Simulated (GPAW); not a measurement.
# A GW run on CdSe (Cadmoselite) in GPAW, with inputs changed

Aim: change inputs of a GW run on CdSe (Cadmoselite) and see what moves.

Main program and level: GPAW 26.7.0; LDA and many-body steps on it, plane waves.

Report form: the programs' logs are mostly left out.

The database entry behind the starting cell differs from later determinations by our own check (inner coordinate of an old entry), so it need not match the best structure at ambient conditions.

### 1. The starting structure

It takes space group P6_3mc (No. 186, hexagonal). The conventional cell has a = 4.300 Å, b = 4.300 Å, c = 7.020 Å, α = 90.00°, β = 90.00°, γ = 120.00°. Nearest to Cd lie 4 Se at 2.61 to 2.70 Å. Se has 4 Cd at 2.61 to 2.70 Å nearest. Farther neighbours and most contacts between anions are not listed.

Coordinates:

```
Cd Se
1.0
     4.30000    0.00000    0.00000
    -2.15000    3.72391    0.00000
     0.00000    0.00000    7.02000
Cd Se
2 2
Direct
  0.33333 0.66667 0.00000
  0.66667 0.33333 0.50000
  0.33333 0.66667 0.38500
  0.66667 0.33333 0.88500
```

The cell and positions come from the Crystallography Open Database and are kept as given unless a step says otherwise.

### 2. Base

This step: GPAW 26.7.0; G0W0 on LDA, plane waves, PAW.

Now the one-shot GW correction: screening in the RPA, then the self-energy of the levels asked for.

run.py reads:

```python
import json
import numpy as np
from gpaw.mpi import world
from gpaw.response.g0w0 import G0W0

gw = G0W0('full.gpw',
    filename='gw',
    kpts=[0],
    bands=(16, 20),
    ecut=75,
    nbands=165,
    integrate_gamma='WS',
    ppa=True)
gw.calculate()
res = {mode: {k: v for k, v in r.items() if k != 'sigma_eskwn'}
       for mode, r in gw.all_results.items()}

if world.rank == 0:
    with open('result.json', 'w') as f:
        json.dump(res, f, default=lambda x: x.tolist())
```

Run with:

```console
$ mpirun -n 4 gpaw python run.py
```

Run time: 30 s. Hardware: 4 MPI ranks of AMD EPYC 7R43, shared host; peak memory 1.4 GiB.

Numbers from this step:

```yaml
g0w0_gap_on_the_points_computed: 1.248 eV
least_direct_g0w0_gap_on_the_computed_points: 1.248 eV
z_at_the_valence_top: 0.7871
z_at_the_conduction_bottom: 0.8053
starting_gap_on_the_mesh: 0.4228 eV
k_of_the_valence_top: 0, 0, 0
k_of_the_conduction_bottom: 0, 0, 0
```

The gap on the mesh goes from 0.42 eV to 1.25 eV, a correction of +0.82 eV.

### 3. Fit frequency of the plasmon pole

run.py: that of step 2 with these lines changed.

```diff
@@ -9,6 +9,7 @@
     bands=(16, 20),
-    ecut=75,
-    nbands=165,
+    ecut=100,
+    nbands=255,
     integrate_gamma='WS',
-    ppa=True)
+    ppa=True,
+    E0=15.0)
 gw.calculate()
```

Run with:

```console
$ mpirun -n 4 gpaw python run.py
```

Elapsed: 49 s, on 4 MPI ranks; peak memory 1.8 GiB; 3.3 min of CPU time.

Numbers from this step:

| Item | Value |
| --- | --- |
| G0W0 gap on the points computed | 1.291 eV |
| least direct G0W0 gap on the computed points | 1.291 eV |
| Z at the valence top | 0.7690 |
| Z at the conduction bottom | 0.7903 |
| starting gap on the mesh | 0.4228 eV |
| k of the valence top | 0, 0, 0 |
| k of the conduction bottom | 0, 0, 0 |

Against G0W0 in GPAW (3×3×2 mesh, 165 bands, screening to 75 eV, Godby-Needs plasmon pole), the gap moves by +0.043 eV.

### 4. Point outside the list

run.py: that of step 3 with these lines changed.

```diff
@@ -7,3 +7,3 @@
     filename='gw',
-    kpts=[0],
+    kpts=[11],
     bands=(16, 20),
@@ -12,4 +12,3 @@
     integrate_gamma='WS',
-    ppa=True,
-    E0=15.0)
+    ppa=True)
 gw.calculate()
```

Run with:

```console
$ mpirun -n 4 gpaw python run.py
```

Wall time 14 s (4 MPI ranks); peak memory 0.62 GiB.

The run stopped with an error after 14 s.

The program's words: IndexError: index 11 is out of bounds for axis 0 with size 6

The fault put into this input: point outside the list.

### 5. Side by side

Times are wall times on 4 MPI ranks of AMD EPYC 7R43, shared host, good to a factor of about two.

```csv
run,mesh,bands,screening cutoff (eV),DFT gap (eV),gap on the mesh (eV),direct (eV),time
base,3×3×2,165,75,0.423,1.248,1.248,30 s
fit frequency of the plasmon pole,3×3×2,255,100,0.423,1.291,1.291,49 s
```

### 6. Results

```json
{"base": "1.248 eV", "fit frequency of the plasmon pole": "1.291 eV", "known limits": "not at the basis limit; no spin-orbit coupling; coarse k mesh"}
```

Fit frequency of the plasmon pole: +0.043 eV against base (keys changed: ecut_chi, nbands and E0; the shift is their joint effect). Bands and cutoff are finite, so the gap is not at the basis limit. The miss can reach some tenths of an eV and take either sign; the mesh is an error of its own. These stock PAW sets were not made for GW; the filled d or f shell of Se lies in the frozen core, which bears on start and correction. In the G0W0 runs levels were corrected at 1 k point alone, so a gap called «on the mesh» is the least over those, and an edge elsewhere would be missed. The 3×3×2 mesh is coarse for this cell, which bears on the long-range parts of exchange and screening. The many-body steps are scalar-relativistic: spin-orbit coupling is not in them.

[Paths, hosts, dates, memory and timing lines, banners, echoed tables and standing remarks are left out of the program output.]

[Logs are printed without paths, hosts, clocks, repeated set-up lines and the standing remarks that a program may print on its own settings, such as how far it seeks lower states.]

[Runs of the session that timed out or met a known fault of the program may be left out.]

[Hosts, paths, dates, database ids (printed as entryN), source tags and the programs' standing remarks are cut or masked in the printed files.]
